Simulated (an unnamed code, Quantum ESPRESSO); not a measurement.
# Li2O (Fm-3m): the LO frequency by hand

How high does the longitudinal optical mode of Li2O (Fm-3m) lie, given the transverse one, the Born charge and ε∞?

Method: DFT LDA, scalar-relativistic, plane waves, GBRV ultrasoft pseudopotentials, in Quantum ESPRESSO 7.5.

### Step 1. Set-up

It takes space group Fm-3m (No. 225, cubic). Conventional cell: a = 4.497 Å, b = 4.497 Å, c = 4.497 Å, α = 90.00°, β = 90.00°, γ = 90.00°. Nearest to Li lie 4 O at 1.95 Å. Nearest to O lie 8 Li at 1.95 Å. Farther neighbours and most contacts between anions are not listed.

This is the cell after its relaxation at this level of theory, not the database cell from which that began.

### Step 2. What the response run gave

A linear-response run on the relaxed cell, with the response to an electric field; only its zone-centre results are used. Cutoff 45 Ry, k mesh 12×12×12.

The program printed:

```text
[banners, grids, parts of the stress and lines that vanish by symmetry left out]
Program PHONON v.7.5
     Reading xml data from directory:

[...]
Exchange-correlation= PZ
                           (   1   1   0   0   0   0   0)
[...]
kinetic-energy cut-off    =      45.0000  Ry
     charge density cut-off    =     270.0000  Ry
     convergence threshold     =      1.0E-18
[...]
Exchange-correlation= PZ
                           (   1   1   0   0   0   0   0)
[...]
q = (   0.0000000   0.0000000   0.0000000 )
     13 Sym.Ops. (with q -> -q+G )
     G cutoff =  246.9816  (  11575 G-vectors)     FFT grid: ( 32, 32, 32)
     G cutoff =  164.6544  (   6231 G-vectors)  smooth grid: ( 25, 25, 25)
     number of k points=   189
[...]
Mode symmetry, D_3d (-3m)  point group:
[...]
Dielectric constant
[...]
End of electric fields calculation
          Dielectric constant in cartesian axis
          (       2.910497494       0.000000000       0.000000000 )
          (      -0.000000000       2.910497493      -0.000000000 )
          (      -0.000000000      -0.000000000       2.910497603 )
          Effective charges (d Force / dE) in cartesian axis without acoustic sum rule applied (asr)
           atom    1  Li    Mean Z*:        0.88261
      Ex  (        0.88261       -0.00000       -0.00000 )
      Ey  (       -0.00000        0.88261        0.00000 )
      Ez  (        0.00000        0.00000        0.88261 )
           atom    2  Li    Mean Z*:        0.88261
      Ex  (        0.88261        0.00000        0.00000 )
      Ey  (        0.00000        0.88261        0.00000 )
      Ez  (        0.00000        0.00000        0.88261 )
           atom    3  O     Mean Z*:       -1.77803
      Ex  (       -1.77803       -0.00000       -0.00000 )
      Ey  (       -0.00000       -1.77803        0.00000 )
      Ez  (       -0.00000        0.00000       -1.77803 )
          Effective charges Sum: Mean:       -0.01281
[...]
Effective charges (d Force / dE) in cartesian axis with asr applied:
           atom    1  Li    Mean Z*:        0.88688
[...]
atom    2  Li    Mean Z*:        0.88688
[...]
atom    3  O     Mean Z*:       -1.77376
[...]
Representation #   1 mode #   1
[...]
End of self-consistent calculation
     Convergence has been achieved
     Representation #   2 modes #   2   3
[...]
End of self-consistent calculation
     Convergence has been achieved
     Representation #   3 mode #   4
[...]
End of self-consistent calculation
     Convergence has been achieved
     Representation #   4 mode #   5
[...]
End of self-consistent calculation
     Convergence has been achieved
     Representation #   5 modes #   6   7
[...]
End of self-consistent calculation
     Convergence has been achieved
     Representation #   6 modes #   8   9
[...]
End of self-consistent calculation
     Convergence has been achieved
[...]
Dielectric constant in cartesian axis
          (       2.910497494       0.000000000       0.000000000 )
          (      -0.000000000       2.910497493      -0.000000000 )
          (      -0.000000000      -0.000000000       2.910497603 )
          Effective charges (d Force / dE) in cartesian axis without acoustic sum rule applied (asr)
           atom    1  Li    Mean Z*:        0.88261
      Ex  (        0.88261       -0.00000       -0.00000 )
      Ey  (       -0.00000        0.88261        0.00000 )
      Ez  (        0.00000        0.00000        0.88261 )
           atom    2  Li    Mean Z*:        0.88261
      Ex  (        0.88261        0.00000        0.00000 )
      Ey  (        0.00000        0.88261        0.00000 )
      Ez  (        0.00000        0.00000        0.88261 )
           atom    3  O     Mean Z*:       -1.77803
      Ex  (       -1.77803       -0.00000       -0.00000 )
      Ey  (       -0.00000       -1.77803        0.00000 )
      Ez  (       -0.00000        0.00000       -1.77803 )
          Effective charges Sum: Mean:       -0.01281
[...]
Effective charges (d Force / dE) in cartesian axis with asr applied:
           atom    1  Li    Mean Z*:        0.88688
[...]
atom    2  Li    Mean Z*:        0.88688
[...]
atom    3  O     Mean Z*:       -1.77376
[...]
q = (    0.000000000   0.000000000   0.000000000 )
[...]
freq (    1) =       0.323267 [THz] =      10.783018 [cm-1]
     freq (    2) =       0.331254 [THz] =      11.049438 [cm-1]
     freq (    3) =       0.331254 [THz] =      11.049438 [cm-1]
     freq (    4) =      14.443776 [THz] =     481.792501 [cm-1]
     freq (    5) =      14.443993 [THz] =     481.799751 [cm-1]
     freq (    6) =      14.443993 [THz] =     481.799751 [cm-1]
     freq (    7) =      16.869737 [THz] =     562.713872 [cm-1]
     freq (    8) =      16.869801 [THz] =     562.715997 [cm-1]
     freq (    9) =      16.869801 [THz] =     562.715997 [cm-1]
[...]
Mode symmetry, D_3d (-3m)  point group:
     freq (   1-   1) =         10.8  [cm-1]   --> A_2u L_2'       I
     freq (   2-   3) =         11.0  [cm-1]   --> E_u  L_3'       I
     freq (   4-   4) =        481.8  [cm-1]   --> A_2u L_2'       I
     freq (   5-   6) =        481.8  [cm-1]   --> E_u  L_3'       I
     freq (   7-   7) =        562.7  [cm-1]   --> A_1g L_1        R
     freq (   8-   9) =        562.7  [cm-1]   --> E_g  L_3        R

   JOB DONE.
```

| quantity | value |
| --- | --- |
| cell volume Ω (Å³) | 22.739 |
| mass of Li (u) | 6.940 |
| mass of O (u) | 15.999 |
| Born charge of Li, raw (e) | 0.883 |
| Born charge of O, raw (e) | -1.778 |
| ε∞ | 2.910 |
| ω(TO) after the sum rule (cm⁻¹) | 481.6 |

### Step 3. The calculation

The charges must sum to zero over the cell; taking off their mean, -0.004 e, leaves Z* = -1.774 e on O. In the polar mode O moves against the two Li, so the reduced mass is μ = 16.00 × 13.88 / 29.88 = 7.432 u.

A longitudinal wave builds up a field that adds to the restoring force: ω(LO)² = ω(TO)² + 4π Z*² / (μ Ω ε∞), in Hartree atomic units. With μ = 13548 electron masses and Ω = 153.45 bohr³ the second term is 6.5338e-06 Ha², or 314728 cm⁻² (1 Ha = 219474.6 cm⁻¹).

So ω(LO) = √(231967 + 314728) = 739.4 cm⁻¹, and by the Lyddane-Sachs-Teller relation ε₀ = ε∞ (ω(LO)/ω(TO))² = 6.86.

### Step 4. Check against the program

The analysis program adds the same non-analytic term to the full matrix, here for q along (1 0 0).

The program printed:

```text
[banners, grids, parts of the stress and lines that vanish by symmetry left out]
[banner, memory and clock lines left out]
Program DYNMAT v.7.5

     Reading Dynamical Matrix from file g.dyn
     ...Force constants read
     ...epsilon and Z* read

     Polarizability (A^3 units)
     multiply by 0.610936 for Clausius-Mossotti correction
         3.457131   -0.000000   -0.000000
         0.000000    3.457131   -0.000000
         0.000000   -0.000000    3.457131

     IR activities are in (D/A)^2/amu units

# mode   [cm-1]    [THz]      IR
    1     -0.00   -0.0000    0.0000
    2     -0.00   -0.0000    0.0000
[...]
8    562.35   16.8590    0.0000
    9    739.40   22.1666    9.7666

[end of the log left out, with the tail of the file of modes that dynmat.x writes under the same name]
```

ε₀ comes from the program's run without a direction of q.

| quantity | by hand | program |
| --- | --- | --- |
| ω(LO) (cm⁻¹) | 739.4 | 739.4 |
| ε₀ | 6.86 | 6.86 |

### Step 5. What came out

| Property | Result |
| --- | --- |
| TO mode | 481.6 cm⁻¹ |
| LO mode | 739.4 cm⁻¹ |
| static dielectric constant | 6.859 |

What this shows: The LO mode of Li2O (Fm-3m) lies at 739 cm⁻¹, 258 cm⁻¹ above the TO mode; the formula meets the program within 0.1 cm⁻¹, as it must for a cubic crystal with one polar mode. ω(LO)² − ω(TO)² goes with Z*²/ε∞: an error of 5 % in ε∞ would move the LO mode by 10.2 cm⁻¹, and semilocal functionals tend to overestimate ε∞. The acoustic modes of the response miss zero by 11 cm⁻¹, a numerical error that can touch the optical modes as well. These are harmonic values at zero temperature, at the volume of this functional, for the structure held cubic; stability elsewhere in the zone is no part of this calculation.

Wall times in the study that this comes from, which may hold more runs than are used here (LDA, Li2O, 3 atoms, k-mesh 12×12×12, cutoff 45 Ry), on shared hosts:

| program | run | hardware | runs | wall time |
| --- | --- | --- | --- | --- |
| Quantum ESPRESSO's pw.x | SCF | 8 MPI ranks of Arm Neoverse V2 | 1 | 3.2 s |
| Quantum ESPRESSO's ph.x | phonons by linear response | 8 MPI ranks of Arm Neoverse V2 | 1 | 50 s |
| Quantum ESPRESSO's dynmat.x | zone-centre modes, IR and Raman | 1 thread of Arm Neoverse V2 | 2 | 0.45 s each |

Each time is that of one step. Some steps read the files of earlier runs, which need not all be listed here.

[Host names and launcher messages were left out of these logs when they were recorded.]

[Logs are printed without paths, hosts, clocks, repeated set-up lines and the standing remarks that a program may print on its own settings, such as how far it seeks lower states.]

[Hosts, paths, dates, database ids (printed as entryN), source tags and the programs' standing remarks are cut or masked in the printed files.]
